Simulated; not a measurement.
# SrBr2 (Pnma): Br_i (6-fold void), q = 0, part 3 of 3

Wanted: the geometry of Br_i (6-fold void) at charge 0 in SrBr2 (Pnma), and the states that it brings. We take a cell of 72 host atoms with 1 Br put in.

Plane-wave PAW DFT, PBEsol; relaxation and single points of a defect supercell.

So far. Step 3 (Levels and charges at this geometry): Under PBEsol at the first k-point of a 2×2×2 shifted mesh, the highest filled state is spin up, spread over 4 of 73 atoms, and the lowest empty one, 0.55 eV above it, is spin down, spread over 3 of 73 atoms.

## 4. A variation

Level of this step: plane-wave DFT, PBEsol; single point of a neutral defect supercell on the structure relaxed with PBEsol, settings changed; PAW set soft_1.

The same structure is run with another model, to see what that does to the forces and levels; the change is named below.

Contents of q0_M1.try0/input.yaml:

```yaml
crystal:
  lattice:
    - [11.2283681, 0.0, 0.0]
    - [0.0, 14.05668842, 0.0]
    - [0.0, 0.0, 15.40337918]
  atoms:
    - { symbol: Sr, position: [0.83061335, 0.08623687, 0.06456658] }
    - { symbol: Sr, position: [0.17152064, 0.25005201, 0.43304934] }
[... 25 atom lines left out ...]
    - { symbol: Sr, position: [0.67151722, 0.5789858, 0.31394183] }
[... 5 atom lines left out ...]
    - { symbol: Br, position: [0.87746601, 0.57710433, 0.18339604] }
    - { symbol: Br, position: [0.89561155, 0.56061053, 0.44827721] }
[... 13 atom lines left out ...]
    - { symbol: Sr, position: [0.82886623, 0.7500889, 0.06794024] }
[... 2 atom lines left out ...]
    - { symbol: Sr, position: [0.67156347, 0.9211043, 0.31374902] }
[... 1 atom line left out ...]
    - { symbol: Br, position: [0.60245868, 0.75017553, 0.18585478] }
    - { symbol: Br, position: [0.12336656, 0.75001935, 0.31032448] }
[... 1 atom line left out ...]
    - { symbol: Br, position: [0.61562241, 0.75026835, 0.44370041] }
    - { symbol: Br, position: [0.87767289, 0.92303126, 0.18336491] }
    - { symbol: Br, position: [0.89573744, 0.93962212, 0.44822241] }
[... 1 atom line left out ...]
    - { symbol: Sr, position: [0.83938213, 0.74998203, 0.56134377] }
[... 11 atom lines left out ...]
    - { symbol: Br, position: [0.83417808, 0.75000821, 0.33890783] }
  host:
    repeats: [1, 3, 2]
    atoms:
      - { symbol: Sr, position: [0.83182333, 0.25, 0.13628497] }
      - { symbol: Sr, position: [0.16817667, 0.75, 0.86371503] }
      # ... 10 more atoms of the perfect host
basis:
  ecutwfc: 420
  xc_grid: 2
hamiltonian:
  xc: pbesol
  dispersion: d3bj
  pseudopotentials: { kind: paw, paw: { folder: soft_1 }, xc_functional: pbe }
kpoints:
  mp_grid: { grid: [1, 1, 1], shift: [0.25, 0.25, 0.25] }
magnetization:
  spin_polarized: true
  initial_magnetization: 1
  spin_locking: { lock_magnetization: hard }
scf:
  occupations: { method: fixed }
  max_iter: 80
output:
  forces: true
  eigenvalues: true
  charged_corrections:
    epsilon: [3.26, 3.26, 3.29]
    static_epsilon: [6.43, 6.55, 6.35]
    defect_position: [0.824038, 0.75, 0.29641]
```

Run with:

```
$ dft run input.yaml --threads 8 --pin off --max-ram 15073MiB --backend cpu --events-out ev --progress --plain --runs-dir out
```

Numbers of over 12 decimals in the logs are rounded to 6 here.

What it wrote:

```text
[...]
Crystal: 73 atoms, lattice volume = 2431.172 Å³
Basis set: ecut = 420 eV, 47533 PW (Γ), exchange–correlation on 160×192×216 points (8 copies of the dense FFT grid, shifted against one another)
Bands: 365, of which v1, the nominal top of the filled ones, is band 292 counted from 1 (291 counted from 0)
Symmetry: 1 space group operations
[...]
k-points: 1
[...]
Starting moments: Σ|m| = 1 μB on 73 of 73 sites
[...]
SCF iter   1: F=—  HF=-218106.773855 eV  |F-HF|=—  |Δ(HF+E_count)|=         —  Δρ=1.99e-2 (↑1.90e-2 ↓1.99e-2)  dr2=9.67e1  dr2_m=1.26e-1  M=1.000 μB ∫|m|=1.045 μB  β_m=0.30  ethr=3.10e-3  ⟨swp⟩=9.0  Hψ=3096  notcnv=0  defer=144
[...]
SCF iter  11: F=-218072.051724 eV  HF=-218072.051724 eV  |F-HF|=7.19e-9  |Δ(HF+E_count)|=   2.92e-7  Δρ=4.53e-7 (↑3.24e-7 ↓4.53e-7)  dr2=2.42e-8  dr2_m=3.29e-10  M=1.000 μB ∫|m|=1.076 μB  ethr=1.72e-11  ⟨swp⟩=26.0  Hψ=6252  notcnv=0
SCF 1 converged in 11 iterations: F = -218072.051724 eV  dr2 = 2.42e-8
[...]
SCF converged after 11 iterations
[...]
Magnetization: 1.0000 μB (292.0000 up, 291.0000 down)
Absolute magnetization: 1.0603 μB (∫|ρ↑−ρ↓|, with the PAW one-centre terms)
[...]
Per-site moments (μB) at R_I (Å): [(0.000808314, 1.229967), (3.439944010951998e-6, 1.254362), (3.984202289607277e-5, 1.253741), [... 70 left out ...]
Free energy (F): -218072.051724 eV
[...]
Internal energy: -218072.051724 eV  (E = F + TS)
E sigma→0 (E₀):  -218072.051724 eV
Fermi energy:    3.247328 (↑ 3.247328, ↓ 3.115478) eV
[...]
--- Forces (eV/Å), atoms counted from 1 ---
  atom   1  Sr    -0.00061979    -0.00605840     0.00310521
  atom   2  Sr     0.00603472    -0.00238585    -0.00840233
  [... 25 atoms left out ...]
  atom  28  Sr     0.00408904     0.00982322     0.00797675
  [... 5 atoms left out ...]
  atom  34  Br     0.00010184     0.00545657     0.00760448
  atom  35  Br    -0.00058477    -0.00931064     0.00524254
  [... 13 atoms left out ...]
  atom  49  Sr    -0.00207213     0.00239720     0.00068198
  [... 2 atoms left out ...]
  atom  52  Sr     0.00627428    -0.00686580     0.01072367
  [... 1 atom left out ...]
  atom  54  Br    -0.00270044    -0.00167942    -0.01053143
  atom  55  Br     0.00221079    -0.00041903    -0.00366014
  [... 1 atom left out ...]
  atom  57  Br    -0.00309955    -0.00276018     0.00795444
  atom  58  Br    -0.00175727    -0.00002494     0.00426157
  [... 14 atoms left out ...]
  atom  73  Br     0.00339773     0.00521276    -0.00217755
  max |Σ_I F_I| component: 9.53e-5 eV/Å
--- Band table (eV) ---
[...]
```

Run time: 3.1 min. Hardware: 8 threads of Arm Neoverse N1, shared host; peak memory 7.7 GiB; 21 min of CPU time.

The change under test: hamiltonian.dispersion = "d3bj". Keys that steer the run, such as step limits, occupations and the start, can differ too, as the input shows.

The dispersion term adds to the total energy, which moves by -17.56 eV. The largest force component is 0.011 eV/Å, against 0.011 at the end of the first run.

From the caveats of place-levels on the PBEsol run of this state at a 2×2×2 shifted mesh, each cut to its opening words:

- charge 0 (1 μB): its displacements don't fall off away from the defect: farther atoms stand 0.03 Å off the host's places
- charge 0 (1 μB): flagged: stability check not made

## 5. What came out

- charge: 0
- total moment: 1.00 μB, locked in the input
- energy gained in the first finished relaxation of this state as set up: 1.11 eV, from the start as set up
- largest displacement from the places given at the start: 0.66 Å
- neighbours of Br73: Br 2.94, Sr 3.04, Sr 3.04, Br 3.23, Br 3.23, Br 3.28 Å
- highest filled state at the first k-point: spin up, spread over 4 of 73 atoms
- lowest empty state at the first k-point: 0.55 eV above it, spin down, spread over 3 of 73 atoms
- largest moment in an atom's sphere: 0.40 μB on Br73
- largest contact hyperfine coupling: 96 MHz (79Br, Br55)

In words: At charge 0 the cell relaxes by 1.11 eV from its start (a figure that depends in part on that start) in its first finished relaxation; after the last one (PBEsol) atoms stand up to 0.66 Å from the places given at the start; at the first k-point the highest filled state is spread over 4 of 73 atoms and the lowest empty one lies 0.55 eV above it. place-levels (PBEsol) holds charge 0 at 1 μB, and puts (+1/0) at 0.49 eV and (0/−1) at 0.97 eV above the valence top, with a gap of 4.42 eV. The energy fell by 1.112 eV from the randomly displaced start; against the sites as typed, Br73 ends farthest off, by 0.66 Å, once the mean shift is taken out. Br73 ends 0.66 Å from where it was put, so the defect's name tells the start alone. Keep in mind: PBEsol makes the gap too small and tends to spread out bound carriers.

[Logs are printed without paths, hosts, clocks, repeated set-up lines and the standing remarks that a program may print on its own settings, such as how far it seeks lower states.]

[Hosts, paths, dates, database ids (printed as entryN), source tags and the programs' standing remarks are cut or masked in the printed files.]

[A defect's name tells the site on which it was built; relaxed atoms can leave that site.]

[For some hosts the program warned that the k-mesh of the response run may be too coarse for force constants and the static dielectric constant; such warnings are not shown here.]
